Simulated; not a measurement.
# Quasiparticle gap of WS2 (layers cut from the bulk crystal)

Aim: the quasiparticle gap of WS2 (layers cut from the bulk crystal), starting from PBE.

Calculated with an electronic-structure code; PBE, then G0W0 on it, plane waves, PAW.

### Step 1. Set-up

The cell holds 9 atoms: 6 S and 3 W. Its edges and angles: a = 3.156 Å, b = 3.156 Å, c = 53.800 Å, α = 90.0°, β = 90.0°, γ = 120.0°. It derives from WS2. Regions: layer 1, 3 atoms (2 S and 1 W); layer 2, 3 atoms (2 S and 1 W); layer 3, 3 atoms (2 S and 1 W). Vacuum lies along c.

Coordinates:

```cif
data_structure
_symmetry_space_group_name_H-M 'P 1'
_symmetry_Int_Tables_number 1
_cell_length_a 3.1561
_cell_length_b 3.1561
_cell_length_c 53.8000
_cell_angle_alpha 90.000
_cell_angle_beta 90.000
_cell_angle_gamma 120.000
_cell_volume 464.11
loop_
_atom_site_label
_atom_site_type_symbol
_atom_site_fract_x
_atom_site_fract_y
_atom_site_fract_z
_atom_site_occupancy
S1 S 0.66667 0.33333 0.35779 1
W2 W 0.33333 0.66667 0.38710 1
S3 S 0.66667 0.33333 0.41637 1
S4 S 0.33333 0.66667 0.47074 1
W5 W 0.66667 0.33333 0.50000 1
S6 S 0.33333 0.66667 0.52926 1
S7 S 0.66667 0.33333 0.58363 1
W8 W 0.33333 0.66667 0.61290 1
S9 S 0.66667 0.33333 0.64221 1
```

The structure was relaxed with PBE-D3(BJ). The runs that relaxed it are not among those shown. Spin-orbit coupling is left out unless a step names it. The Coulomb interaction is cut off across the vacuum.

### Step 2. Bands along the symmetry lines

The cheap functional maps the bands first; the places of the edges decide which points the dearer methods must see.

This step: DFT, PBE, plane waves, PAW; PAW set soft_1.

The input, input.yaml:

```yaml
crystal:
  lattice:
    - [3.1561069924, 0.0, 0.0]
    - [-1.5780534962, 2.7332688324, 0.0]
    - [0.0, 0.0, 53.8]
  atoms:
    - { symbol: S, position: [0.6666666667, 0.3333333333, 0.3577893293] }
    - { symbol: W, position: [0.3333333333, 0.6666666667, 0.3870972833] }
    - { symbol: S, position: [0.6666666667, 0.3333333333, 0.4163693837] }
    - { symbol: S, position: [0.3333333333, 0.6666666667, 0.4707397701] }
    - { symbol: W, position: [0.6666666667, 0.3333333333, 0.5] }
    - { symbol: S, position: [0.3333333333, 0.6666666667, 0.5292602299] }
    - { symbol: S, position: [0.6666666667, 0.3333333333, 0.5836306163] }
    - { symbol: W, position: [0.3333333333, 0.6666666667, 0.6129027167] }
    - { symbol: S, position: [0.6666666667, 0.3333333333, 0.6422106707] }
  periodic: [true, true, false]
kpoints:
  mp_grid: { grid: [9, 9, 1] }
  band_path:
    path:
      - [0, 0, 0]
      - [0.5, 0, 0]
      - [0.3333333333333, 0.3333333333333, 0]
      - [0, 0, 0]
    npoints: 10
hamiltonian:
  xc: pbe
  pseudopotentials: { kind: paw, paw: { folder: soft_1 } }
scf:
  occupations: { method: fermi_dirac, width: 0.02 }
  n_extra_bands: 7
output:
  eigenvalues: true
  write_density: true
  write_potential: true
  elf: true
  volumetric_format: npy
```

Launch:

```bash
> dft run input.yaml --threads 2 --pin off --max-ram 73728MiB --backend cuda --events-out ev --progress --plain --runs-dir out --devices 1 --max-vram 13GiB
```

Numbers of over 12 decimals in the logs are rounded to 6 here.

Log:

```text
scf.n_extra_bands = 7 over 39 filled bands (N_el = 78.0): the run solves 46 bands
GPUs: using 1 of 1 available (devices: 1).
Engine: dft, x86_64-unknown-linux-gnu
Pseudopotentials: kind: paw
Pseudopotential: S, paw, valence charge 6, recommended cutoff 420 eV (normal), soft_1/S.paw
Pseudopotential: W, paw, valence charge 14, recommended cutoff 420 eV (normal), soft_1/W.paw
Functional definition: PBE
  parameter kappa = 0.804
  parameter beta = 0.066725
  exchange = pbe_x(kappa = kappa, mu = beta*pi^2/3)
  correlation = pbe_c(beta = beta)
device memory: the entry about to start is reckoned to put 4.3 GiB on a device that reports 49.9 GiB free (of which the cap on the GPU budget leaves the run 13.0 GiB)
GPU FFT provider: cuFFT
GPU libraries: cuBLAS 13.8.2, cuFFT 12.4.0, cuSOLVER 12.3.4
Crystal: 9 atoms, lattice volume = 464.105 Å³
Basis set: ecut = 420 eV, 8963 PW (Γ)
Bands: 46, of which v1, the nominal top of the filled ones, is band 39 counted from 1 (38 counted from 0)
Symmetry: 12 space group operations
Space group: P-6m2 (ITA 187), of the structure as read, at distance tolerance 7.7e-5 Å
k-points: 12 of 81 (time reversal used)
Non-local potential: S, projectors of the file, l = 0: 2, l = 1: 2, l = 2: 1
Non-local potential: W, projectors of the file, l = 0: 3, l = 1: 2, l = 2: 2, l = 3: 1
PAW form: soft (Blöchl's): semilocal exchange-correlation on the pseudo side does not see the compensation charge
PAW one-centre angular grid: S, 110 points (default); XC on 64 Gauss nodes
PAW one-centre angular grid: W, 590 points (default); XC on 64 Gauss nodes
Initial density: superposition of atomic densities (neutral atoms: chi_scale 0, normalization atom)
Initial wavefunctions: pseudopotential atomic-orbital guess
GPU buffer pool allocated for 207360 grid points (all kernels)
GPU transforms: local potential and band sums: pruned to the plane-wave sphere, on 24×24×360
Functional: x = pbe(κ = 0.804, μ = 0.219515), c = pbe(β = 0.066725)
SCF iter   1: F=—  HF=-36578.633012 eV  |F-HF|=—  |Δ(HF+E_count)|=         —  Δρ=2.75e-2  dr2=3.93e0  ethr=3.10e-3  ⟨swp⟩=12.5  Hψ=3904  notcnv=0
preconditioner: auto → Resta (q_TF=auto, 2.027 Å⁻¹)  ε∞=3.2  [insulator: Δε(μ)=1.225 eV  Ē_g=8.585 eV  σ=0.020 eV  W_gap=1.00  n_scr=34 (ndim 8)  ℏωp=12.7 eV  f_vac=0.647  D(μ)=0.00/eV (n_scr^D=0)  ε∞_Penn≈3.2  vacuum switching on, ρ_ref=5.3e-3 e/Å³]
SCF iter   2: F=—  HF=-36577.604318 eV  |F-HF|=—  |Δ(HF+E_count)|=    1.03e0  Δρ=1.17e-2  dr2=9.68e-1  ethr=3.10e-3  ⟨swp⟩=3.7  Hψ=1422  notcnv=0  defer=17
SCF iter   3: F=—  HF=-36577.472208 eV  |F-HF|=—  |Δ(HF+E_count)|=   1.32e-1  Δρ=6.99e-3  dr2=2.98e-1  ethr=1.24e-3  ⟨swp⟩=4.1  Hψ=1111  notcnv=0  defer=18
SCF iter   4: F=—  HF=-36577.431445 eV  |F-HF|=—  |Δ(HF+E_count)|=   4.08e-2  Δρ=2.00e-3  dr2=1.60e-2  ethr=3.83e-4  ⟨swp⟩=4.0  Hψ=1323  notcnv=0  defer=18
SCF iter   5: F=—  HF=-36577.431832 eV  |F-HF|=—  |Δ(HF+E_count)|=   3.87e-4  Δρ=4.00e-4  dr2=3.41e-3  ethr=2.05e-5  ⟨swp⟩=4.3  Hψ=1452  notcnv=0  defer=18
SCF iter   6: F=—  HF=-36577.432015 eV  |F-HF|=—  |Δ(HF+E_count)|=   1.83e-4  Δρ=2.60e-4  dr2=2.03e-3  ethr=4.37e-6  ⟨swp⟩=4.0  Hψ=1201  notcnv=0  defer=18
SCF iter   7: F=—  HF=-36577.431885 eV  |F-HF|=—  |Δ(HF+E_count)|=   1.30e-4  Δρ=1.17e-4  dr2=4.99e-4  ethr=2.60e-6  ⟨swp⟩=2.4  Hψ=716  notcnv=0  defer=18
SCF iter   8: F=—  HF=-36577.431845 eV  |F-HF|=—  |Δ(HF+E_count)|=   3.96e-5  Δρ=6.38e-5  dr2=4.22e-5  ethr=6.39e-7  ⟨swp⟩=3.3  Hψ=1032  notcnv=0  defer=18
SCF iter   9: F=—  HF=-36577.432152 eV  |F-HF|=—  |Δ(HF+E_count)|=   3.06e-4  Δρ=3.75e-5  dr2=1.31e-5  ethr=5.41e-8  ⟨swp⟩=3.2  Hψ=1149  notcnv=0  defer=18
SCF iter  10: F=—  HF=-36577.432149 eV  |F-HF|=—  |Δ(HF+E_count)|=   2.40e-6  Δρ=4.62e-6  dr2=1.55e-7  ethr=1.68e-8  ⟨swp⟩=3.5  Hψ=1236  notcnv=0  defer=18
SCF iter  11: F=-36577.432149 eV  HF=-36577.432149 eV  |F-HF|=2.55e-9  |Δ(HF+E_count)|=   7.43e-8  Δρ=1.25e-6  dr2=1.54e-8  ethr=1.28e-10  ⟨swp⟩=17.6  Hψ=2521  notcnv=0
SCF 1 converged in 11 iterations: F = -36577.432149 eV  dr2 = 1.54e-8
  greatest PAW one-centre occupation: 0.999 electrons in one spin orbital (limit 2), on the W atom at site 7 (counted from 0), in its partial waves of l = 0
device memory: the entry about to start is reckoned to put 3.0 GiB on a device that reports 49.8 GiB free (of which the cap on the GPU budget leaves the run 13.0 GiB)
NSCF: frozen V_eff on 31 k-points
WARN: The output density's exchange-correlation potential varies sharply where the density is thin. Do not read a vacuum level from v_tot or v_xc, or from such a field of the output density. On a cell that repeats whose density bears no net charge and no dipole along the vacuum's axis use v_es (v_loc + v_h of the components); under efield.dipole_correction with no amplitude use v_es + v_field, which holds any externa [...]
SCF converged after 11 iterations
Free energy (F): -36577.432149 eV
Harris-Foulkes:  -36577.432149 eV  (|F-HF|=2.55e-9)
Internal energy: -36577.432149 eV  (E = F + TS)
E sigma→0 (E₀):  -36577.432149 eV
Fermi energy:    -4.538931 eV
--- Per-component energies (eV) ---
  E_band       = -1867.857621
  E_kinetic    = 1904.516720
  E_local      = -487716.107140  (includes V_loc(G=0)·N_el)
  E_nonlocal   = 131.592301
  E_hartree    = 242774.665603
  E_xc         = -1338.611160
  E_vxc        = -1193.362854  (∫ρ·V_xc dr)
  E_paw        = -29384.169247  (= ΣΔE_a)
  E_vpaw       = -543.867466  (= ΣTr[D̂ρ^β])
  E_aug_tail   = 0.000463  (compensation charges beyond the density's cutoff)
  E_ewald      = 237050.680311
  E_smearing   = -0.000000  (= −TS)
  E_closure    = 0.000000  (closes the sum)
  Σ components = -36577.432149   (vs F -36577.432149, Δ=0.00e0)
--- Band table (eV; the first three rows and the last of 12) ---
  k-point 0: bands = [... 35 lower, -7.0346, -6.1013, -5.4980, -5.1305, -2.7770, -2.7770, -2.7695, -2.7695, ... 3 higher]
  k-point 1: bands = [... 35 lower, -6.7100, -6.1258, -5.7061, -5.5001, -3.0871, -3.0223, -2.9251, -2.9028, ... 3 higher]
  k-point 2: bands = [... 35 lower, -6.9589, -6.4735, -6.3942, -6.3840, -3.6279, -3.3638, -3.1827, -3.0784, ... 3 higher]
  k-point 11: bands = [... 35 lower, -8.0278, -5.7923, -5.7023, -5.6202, -3.7675, -3.7546, -3.7545, -2.9148, ... 3 higher]
```

Run time: 7 s. Hardware: 1 × NVIDIA H100 80GB HBM3 (shared by 6 runs) with 2 threads of AMD EPYC 7R13 (Zen 3), shared host; peak memory 1.1 GiB.

Numbers from this step:

| Quantity | Value |
| --- | --- |
| filled bands | 39 |
| gap | 1.131 eV |
| valence top at | Γ |
| conduction bottom at | k = (0.167, 0.167, 0.000) |
| least direct gap | 1.853 eV |
| cell height | 53.8 Å |
| thickness between outer atoms | 15.30 Å |
| ionisation potential (top face) | 5.130 eV |
| electron affinity (top face) | 4.000 eV |

The gap is indirect, with the least direct gap 0.72 eV higher.

The electronic bands at the labelled points (eV, zero at the top of the highest nominally filled band):

```tsv
point	band 36	band 37	band 38	band 39	band 40	band 41	band 42	band 43
Γ	-1.90	-0.97	-0.37	0.00	2.35	2.35	2.36	2.36
halfway	-1.95	-1.53	-1.45	-1.42	1.50	1.79	1.92	2.02
M	-1.70	-1.62	-1.52	-1.46	2.39	2.41	2.42	2.70
halfway	-2.60	-1.12	-1.00	-0.91	2.03	2.08	2.11	2.78
K	-2.90	-0.66	-0.57	-0.49	1.36	1.38	1.38	2.22
halfway	-1.85	-1.47	-1.44	-1.43	1.13	1.44	1.77	2.16
Γ	-1.90	-0.97	-0.37	0.00	2.35	2.35	2.36	2.36
```

Electrostatic potential energy in the ca plane at fractional y = 0.333, with atoms of S and W within 0.2 Å of it. With pseudopotentials it is smooth inside the atoms' cores, unlike the true potential.

Ten even steps from '0' (-49 eV) to '9' (0 eV), each cell a mean:
```
99999999999999999975468878864479999998752236
99999999999999999830016888610038999998610004
99999999999999999721205888602117999998500002
99999999999999999840016888720038999998620004
99999999999999999986568777875579999988863347
99999999999999999999887656788999999877887788
99999999999999999999987545789999999877888888
99999999999999999998887666788899999888887778
```
Columns run along c (16.0 Å, from fractional 0.22 to 0.52 of the cell; values clipped at the 3rd and 97th percentile), rows up along a (3.2 Å). Atoms in or near the plane, at fractional coordinates: S at (0.36, 0.67), S at (0.42, 0.67), W at (0.50, 0.67).

Valence density in the ca plane at fractional y = 0.333, with atoms of S and W within 0.2 Å of it. It is the smooth field of the valence electrons, not physical close to the nuclei.

Values in e/Å³, 5 rows by 16 columns, each cell a mean:
```
0.0 0.0 0.0 0.0 0.0 0.0 0.4 0.9 0.4 0.5 0.9 0.3 0.1 0.3 1.8 1.8
0.0 0.0 0.0 0.0 0.0 0.0 0.7 0.7 0.5 0.6 0.7 0.6 0.1 0.2 3.8 3.8
0.0 0.0 0.0 0.0 0.0 0.0 0.4 0.9 0.5 0.5 0.9 0.3 0.1 0.3 1.9 1.9
0.0 0.0 0.0 0.0 0.0 0.0 0.1 0.3 0.6 0.5 0.3 0.1 0.2 0.5 0.4 0.4
0.0 0.0 0.0 0.0 0.0 0.0 0.1 0.3 0.5 0.5 0.3 0.1 0.2 0.5 0.4 0.4
```
Columns run along c (16.0 Å, from fractional 0.22 to 0.52 of the cell), rows up along a (3.2 Å). Atoms in or near the plane, at fractional coordinates: S at (0.36, 0.67), S at (0.42, 0.67), W at (0.50, 0.67).

[end of part 1 of 2]

[Paths, hosts, dates, memory and timing lines, banners, echoed tables and standing remarks are left out of the program output.]

[Logs are printed without paths, hosts, clocks, repeated set-up lines and the standing remarks that a program may print on its own settings, such as how far it seeks lower states.]

[Runs of the session that timed out or met a known fault of the program may be left out.]

[Cells called generated may have been cut or substituted from an entry of the Crystallography Open Database or the Materials Project.]

[Hosts, paths, dates, database ids (printed as entryN), source tags and the programs' standing remarks are cut or masked in the printed files.]
